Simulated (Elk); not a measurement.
# Se: convergence and level of theory in optics, part 2 of 2

How far do the settings move the optical read-outs of Se?

Elk 11.2.3 (patched build); DFT, PBE, all-electron APW+lo, Dirac cores, scalar-relativistic bands, independent-particle optical response without local fields.

So far. Step 5 (ALDA kernel): The most distinct maxima of the Im ε, E ∥ x (RPA with local fields) lie at 3.10 and 9.95 eV, the highest at 3.10 eV.  Step 6 (Scissors of 1 eV): ε∞ goes from 10.9 to 8.74, at about the same cost with the bands' step included (this step alone took 0.98 s, against 0.98 s).

## (9) Ground state for the next step

The next step needs wave functions with its own mesh, basis or number of states, so the ground state is restarted with them.

This step: DFT, PBE, all-electron APW+lo, Dirac cores, scalar-relativistic bands, ground state (Elk 11.2.3 (patched build)).

File elk.in:

```
tasks
  1
  120

xctype
  20

nempty
  8

lorbcnd
  .true.

rgkmax
  7.0

swidth
  0.0018375

maxscl
  100

epsengy
  1e-05

sppath
  './'

avec
  8.2300785262 0.0000000000 0.0000000000
  -4.1150392631 7.1274570788 0.0000000000
  0.0000000000 0.0000000000 9.3531049675

atoms
  1
  'Se.in'
  3
  0.7830000000 0.7830000000 0.5000000000   0.000 0.000 0.000
  0.0000000000 0.2170000000 0.8333333333   0.000 0.000 0.000
  0.2170000000 0.0000000000 0.1666666667   0.000 0.000 0.000

ngridk
  3 3 3

vkloff
  0.2500 0.5000 0.6250
```

Launch:

```console
$ OMP_NUM_THREADS=2 elk
```

Numbers of over 12 decimals in the logs are rounded to 6 here.

Log:

```text
                    :     -259.10584061758
 correlation                 :     -5.014236
 electron entropic           :    -0.76956102957261E-08
 total energy                :     -7290.6908161749

Density of states at Fermi energy :   0.1482063841E-03
 (states/Hartree/unit cell)

Estimated indirect band gap :   0.5109495260E-01
 from k-point 14 to k-point 11
Estimated direct band gap   :   0.5208522386E-01
 at k-point 11

Charges :
 core                        :    54.00000000
 valence                     :    48.00000000
[...]
interstitial                :    6.695196001
 muffin-tins (core leakage)
  species : 1 (Se)
[...]
atom 2                    :    31.76826800     (  0.2602728407E-03)
   atom 3                    :    31.76826800     (  0.2602728407E-03)
 total in muffin-tins        :    95.30480400
 total calculated charge     :    101.9988552
 total charge                :    102.0000000
 error                       :   0.1144756376E-02

┌──────────────────────────────┐
│ Self-consistent loop stopped │
└──────────────────────────────┘

Warning : core states of species 1 leak from the muffin-tin :   0.2602728407E-03

Wrote STATE.OUT
[key lines of the parts left out:]
total energy                :     -7290.6944181209
```

Run time: 28 s. Hardware: 2 threads of Arm Neoverse V2, shared host; peak memory 0.09 GiB.

Read-outs, printed or worked out from the files:

```
Fermi energy           : 4.830 eV
DOS at the Fermi level : 5.41e-6 states/eV/cell
gap on the k-mesh      : 1.391 eV
direct gap on the mesh : 1.418 eV
```

## (10) Coarser mesh, 3×3×3

A change of the response mesh tests the sum over the zone.

This step: DFT, PBE, all-electron APW+lo, Dirac cores, scalar-relativistic bands, independent-particle optical response without local fields (Elk 11.2.3 (patched build)).

Edit elk.in of step 9 so:

```diff
@@ -1,4 +1,7 @@
 tasks
-  1
-  120
+  121
+
+optcomp
+  1 1
+  3 3
 
@@ -17,9 +20,7 @@
 swidth
-  0.0018375
+  0.0110248
 
-maxscl
-  100
-
-epsengy
-  1e-05
+wplot
+  400 100 0
+  0.0 0.73499
```

Launch:

```console
$ OMP_NUM_THREADS=2 elk
```

Log:

```text
┌─────────────────────────────────┐
│ Elk code version 11.2.3 started │
└─────────────────────────────────┘

Info(readinput): the functional depends on the density's gradient
 muffin-tin radial points multiplied by    2.00000
 (not where nrmtscf is given)

┌────────────────────┐
│ Current task : 121 │
└────────────────────┘
Info(checkmt): changed muffin-tin radius of species 1 (Se) from   2.4000 to   2.1709

Info(findsymcrys): atomic basis shift (lattice) :
  0.2170000000      0.2170000000      0.5000000000
See GEOMETRY.OUT for new atomic positions

Info(dielectric):
 dielectric tensor written to EPSILON_ij.OUT
 optical conductivity written to SIGMA_ij.OUT
 for components
  i = 1, j = 1
  i = 3, j = 3

┌──────────────────┐
│ Elk code stopped │
└──────────────────┘
```

Wall time 0.5 s (2 threads); peak memory 0.04 GiB; 0.92 s of CPU time.

Read-outs, printed or worked out from the files:

- electronic dielectric constant ε∞, mean over x, y and z (by symmetry where fewer were run): 11.30

The sum runs over mesh points 0.56 Å⁻¹ apart with no interpolation, so peaks are partly noise of the mesh, and static values can be far off.

The Im ε, E ∥ x has structure finer than the step of the table below, so its rows give means over 0.5 eV, whole bins alone (the curve runs from 0 to 20.0 eV). Peaks (eV: height): base run 3.10: 9.33, 8.10: 5.25; coarser mesh, 3×3×3 1.50: 4.64, 3.75: 8.90, 7.90: 5.60.

The runs together, line E ∥ x. The Im ε, E ∥ x by photon energy; means over each step:

```tsv
photon energy (eV)	base run	coarser mesh, 3×3×3
0.5	0.328	0.437
1.0	1.06	1.66
1.5	3.26	4.11
2.0	4.40	3.52
2.5	5.78	5.71
3.0	8.79	8.04
3.5	8.11	8.26
4.0	7.16	7.97
4.5	5.96	5.92
5.0	4.51	4.45
5.5	3.85	3.77
6.0	3.63	3.58
6.5	3.91	3.73
7.0	4.40	4.22
7.5	4.60	5.27
8.0	5.16	5.48
8.5	5.21	4.60
9.0	4.91	4.22
9.5	4.36	4.61
10.0	3.81	3.95
10.5	3.72	3.84
11.0	3.57	3.56
11.5	2.94	2.97
12.0	2.52	2.63
12.5	2.07	2.13
13.0	1.59	1.57
13.5	1.34	1.24
14.0	1.12	1.05
14.5	0.965	0.926
15.0	0.905	0.956
15.5	0.829	0.848
16.0	0.725	0.749
16.5	0.671	0.646
17.0	0.590	0.552
17.5	0.509	0.535
18.0	0.478	0.496
18.5	0.432	0.410
19.0	0.368	0.350
19.5	0.324	0.327
```

ε∞ goes from 10.9 to 11.3, in 20 % of the base run's time with the bands' step included (this step alone took 0.5 s, against 0.98 s). Some of the saving comes from restarting its ground state from the converged density.

## (11) Cost and result

Missteps, static runs and runs along another axis are left out of this table.

Times include the step that made the bands; memory is that of the last step alone.

Times are for 2 threads of Arm Neoverse V2, shared host. Results by setting:

```tsv
no.	run	electronic dielectric constant ε∞, mean over x, y and z (by symmetry where fewer were run)	time	memory (GiB)
1	independent particles	10.91	2.4 min	0.04
2	RPA with local fields	9.591	2.9 min	0.07
3	ALDA kernel	9.899	2.9 min	0.07
4	scissors of 1 eV	8.739	2.4 min	0.04
5	coarser mesh, 3×3×3	11.30	29 s	0.04
```

## (12) Outcome

| Item | Value |
| --- | --- |
| electronic dielectric constant ε∞, mean over x, y and z (by symmetry where fewer were run) (independent particles) | 10.9 |

What this shows: ε∞, missteps apart, moves most in “scissors of 1 eV” (-20 %), “RPA with local fields” (-12 %) and “ALDA kernel, local fields included” (-9 %). On the mesh the gap is 1.40 eV and the least direct gap 1.45 eV. Across the runs of step 11 the electronic dielectric constant ε∞, mean over x, y and z (by symmetry where fewer were run) runs from 8.74 (scissors of 1 eV) to 11.3 (coarser mesh, 3×3×3), while the wall time spans a factor of 6.1. In the base spectrum excitons and phonon-assisted transitions are missing, and so are local fields; PBE gaps are as a rule too small, which pulls the onset down and ε∞ up. The mesh misses the corner K of the hexagonal zone, so gaps read from it can be too wide where band edges lie there. In the base run the sum runs over mesh points 0.33 Å⁻¹ apart with no interpolation, so peaks are partly noise of the mesh, and static values can be far off. The mesh is shifted off Γ, so gaps read from it can miss the band edges. Besides steps told in other documents, this task had 1 step that the program refused or didn't finish; those not told in a step above aren't shown.

[Machine, clock and banner lines and Python warnings are left out of the logs.]

[Logs are printed without paths, hosts, clocks, repeated set-up lines and the standing remarks that a program may print on its own settings, such as how far it seeks lower states.]

[Hosts, paths, dates, database ids (printed as entryN), source tags and the programs' standing remarks are cut or masked in the printed files.]
